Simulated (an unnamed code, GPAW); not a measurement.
# Cost against accuracy in the optics of SrSn2N2 (model structure), part 2 of 2

Settings are changed, step by step, from a base run on SrSn2N2 (model structure). The structure is a model built here, which may or may not match a known phase. The cell is first relaxed with the unnamed code.

GPAW 26.7.0; DFT, RPBE, plane-wave PAW (GPAW data sets), scalar-relativistic, RPA, optical limit.

So far. Step 6 (Tetrahedron sum): The static polarisability goes from 6.46 to 6.25 Å and the strongest peak goes from 4.18 to 4.19 eV. Step 7 (Local-field cutoff, 130 eV): The Im polarisability per area (base run) has a distinct peak at 7.10 eV.

## 9. Fewer bands

How many empty bands does the window need?

The input, df.py:

```python
from gpaw.response.df import DielectricFunction

df = DielectricFunction('full.gpw', frequencies={'type': 'nonlinear', 'domega0': 0.03, 'omega2': 8},
                        ecut=30,
                        eta=0.2,
                        nbands=33,
                        truncation='2D',
                        txt='df.txt')
for direction in ['x']:
    df.get_polarizability(xc='RPA', direction=direction, filename=f'df_{direction}.csv')
```

Run with:

```sh
$ OMP_NUM_THREADS=1 python df.py
```

Numbers of over 12 decimals in the logs are rounded to 6 here.

Log:

```text
Using integrator: PointIntegrator
NonLinearFrequencyDescriptor(from 0.000 to 41.700 eV, 441 points)
Nonperiodic BCs:  [False False  True]
Using integrator: PointIntegrator
NonLinearFrequencyDescriptor(from 0.000 to 41.700 eV, 441 points)
Nonperiodic BCs:  [False False  True]

Calculating chi0 body with:
    Ground state adapter containing:
    Number of spins: 1
    Number of kpoints: 324
    Number of irreducible kpoints: 91
    Number of completely occupied states: 24
    Number of partially occupied states: 24

    Linear response parametrization:
    q_c: [0.0, 0.0, 0.0]
[...]
Calculating chi0 optical extensions with:
    Ground state adapter containing:
    Number of spins: 1
    Number of kpoints: 324
    Number of irreducible kpoints: 91
    Number of completely occupied states: 24
    Number of partially occupied states: 24

    Linear response parametrization:
    Number of frequency points: 441
    Planewave cutoff: 30.0
    Number of bands: 33
    Number of planewaves: 97
    Broadening (eta): 0.2
Integrating chi0 head and wings.

Symmetries of q_c:
    Direct symmetries (Uq -> q): 2
    Indirect symmetries (TUq -> q): 2
In total 4 allowed symmetries.

91 groups of equivalent kpoints. 71.913580% reduction.

Integral kind: spectral function wings
```

This step gave:

```
static polarisability along x : 6.123 Å
strongest absorbance peak     : 4.180 eV
peak absorbance               : 20.54 %
```

The runs together. Table of absorbance of the free sheet by photon energy; read off at these points:

```csv
photon energy (eV),base run (%),fewer bands (%)
0.000,0,0
0.250,0.00803,0.00794
0.500,0.0335,0.0332
0.750,0.0815,0.0806
1.000,0.164,0.162
1.250,0.307,0.304
1.500,0.594,0.586
1.750,1.31,1.29
2.000,2.55,2.51
2.250,4.48,4.41
2.500,7.78,7.67
2.750,12.4,12.2
3.000,14.7,14.6
3.250,14.3,14.3
3.500,15.6,15.6
3.750,16.7,16.7
4.000,19.3,19.4
4.156,20.5,20.5
4.200,20.5,20.5
4.250,20.3,20.4
4.500,18.3,18.5
4.750,18.9,19.1
5.000,18.6,18.9
5.250,16.1,16.5
5.500,14.4,14.8
5.750,13.0,-
6.000,13.4,-
6.250,14.7,-
6.500,15.4,-
6.750,15.1,-
7.000,15.0,-
7.250,13.1,-
7.500,11.5,-
7.750,10.2,-
8.000,9.42,-
8.250,10.1,-
8.500,10.5,-
8.750,10.4,-
9.000,9.98,-
9.250,9.59,-
9.500,7.98,-
9.750,6.78,-
10.000,6.26,-
10.250,5.89,-
10.500,5.56,-
```

The static polarisability goes from 6.46 to 6.12 Å and the strongest peak stays at 4.18 eV.

## 10. Scissors of 2 eV

The gap is opened by hand; the transitions move up and the static response falls.

df.py: that of step 9 with these lines changed.

```diff
@@ -5,4 +5,5 @@
                         eta=0.2,
-                        nbands=33,
+                        nbands=53,
                         truncation='2D',
+                        eshift=2,
                         txt='df.txt')
```

Run with:

```sh
$ OMP_NUM_THREADS=1 python df.py
```

Log:

```text
Using integrator: PointIntegrator
NonLinearFrequencyDescriptor(from 0.000 to 49.845 eV, 465 points)
Nonperiodic BCs:  [False False  True]
Using integrator: PointIntegrator
NonLinearFrequencyDescriptor(from 0.000 to 49.845 eV, 465 points)
Nonperiodic BCs:  [False False  True]

Calculating chi0 body with:
    Ground state adapter containing:
    Number of spins: 1
    Number of kpoints: 324
    Number of irreducible kpoints: 91
    Number of completely occupied states: 24
    Number of partially occupied states: 24

    Linear response parametrization:
    q_c: [0.0, 0.0, 0.0]
[...]
Calculating chi0 optical extensions with:
    Ground state adapter containing:
    Number of spins: 1
    Number of kpoints: 324
    Number of irreducible kpoints: 91
    Number of completely occupied states: 24
    Number of partially occupied states: 24

    Linear response parametrization:
    Number of frequency points: 465
    Planewave cutoff: 30.0
    Number of bands: 53
    Number of planewaves: 97
    Broadening (eta): 0.2
Integrating chi0 head and wings.

Symmetries of q_c:
    Direct symmetries (Uq -> q): 2
    Indirect symmetries (TUq -> q): 2
In total 4 allowed symmetries.

91 groups of equivalent kpoints. 71.913580% reduction.

Integral kind: spectral function wings
```

This step gave:

- static polarisability along x: 4.391 Å
- strongest absorbance peak: 6.159 eV
- peak absorbance: 27.37 %

The runs together. The absorbance of the free sheet by photon energy; read off at these points:

```csv
photon energy (eV),base run (%),scissors of 2 eV (%)
0.000,0,0
0.250,0.00803,0.00192
0.500,0.0335,0.00776
0.750,0.0815,0.0178
1.000,0.164,0.0327
1.250,0.307,0.0532
1.500,0.594,0.0807
1.750,1.31,0.117
2.000,2.55,0.165
2.250,4.48,0.230
2.500,7.78,0.318
2.750,12.4,0.442
3.000,14.7,0.628
3.250,14.3,0.928
3.500,15.6,1.50
3.750,16.7,2.89
4.000,19.3,5.07
4.156,20.5,6.71
4.250,20.3,8.19
4.500,18.3,13.2
4.750,18.9,19.5
5.000,18.6,22.2
5.250,16.1,21.2
5.500,14.4,22.4
5.750,13.0,23.4
6.000,13.4,26.2
6.177,14.3,27.4
6.250,14.7,27.1
6.500,15.4,24.5
6.750,15.1,24.9
7.000,15.0,24.2
7.250,13.1,21.1
7.500,11.5,18.8
7.750,10.2,17.0
8.000,9.42,17.2
8.250,10.1,18.7
8.500,10.5,19.4
8.750,10.4,19.0
9.000,9.98,18.6
9.250,9.59,16.2
9.500,7.98,14.3
9.750,6.78,12.7
10.000,6.26,11.7
10.250,5.89,12.5
10.500,5.56,12.9
```

The static polarisability goes from 6.46 to 4.39 Å and the strongest peak goes from 4.18 to 6.16 eV.

## 11. The ladder

Missteps, static runs and runs along another axis are left out of this table.

The series side by side:

```csv
no.,run,static polarisability along x (Å)
1,"dielectric function, RPA",6.459
2,tetrahedron sum,6.25
3,fewer bands,6.123
4,scissors of 2 eV,4.391
```

## 12. Results

```yaml
static_polarisability_along_x: 6.46 Å
strongest_absorbance_peak: 4.18 eV
peak_absorbance: 20.5 %
```

The static polarisability, missteps apart, moves most in “scissors of 2 eV” (-32 %), “fewer bands” (-5 %) and “tetrahedron sum” (-3 %). In the base run the highest peak of the absorbance is 20.5 % of normally incident light, at 4.18 eV (E ∥ x, up to 11 eV). Across the runs of step 11 the static polarisability along x runs from 4.39 Å (scissors of 2 eV) to 6.46 Å (dielectric function, RPA). Excitons and phonon-assisted transitions are missing; RPBE gaps are as a rule too small, which pulls the onset down and the polarisability up. Spin-orbit coupling is left out although heavy atoms are present. The sum runs over mesh points, so small or evenly spaced maxima can still be ripples of the mesh. The curves end at 11 eV, about where the summed bands run out. GPAW gives the polarisability directly, with the Coulomb interaction cut off across the sheet.

[Machine, clock and banner lines and Python warnings are left out of the logs.]

[Logs are printed without paths, hosts, clocks, repeated set-up lines and the standing remarks that a program may print on its own settings, such as how far it seeks lower states.]

[Hosts, paths, dates, database ids (printed as entryN), source tags and the programs' standing remarks are cut or masked in the printed files.]
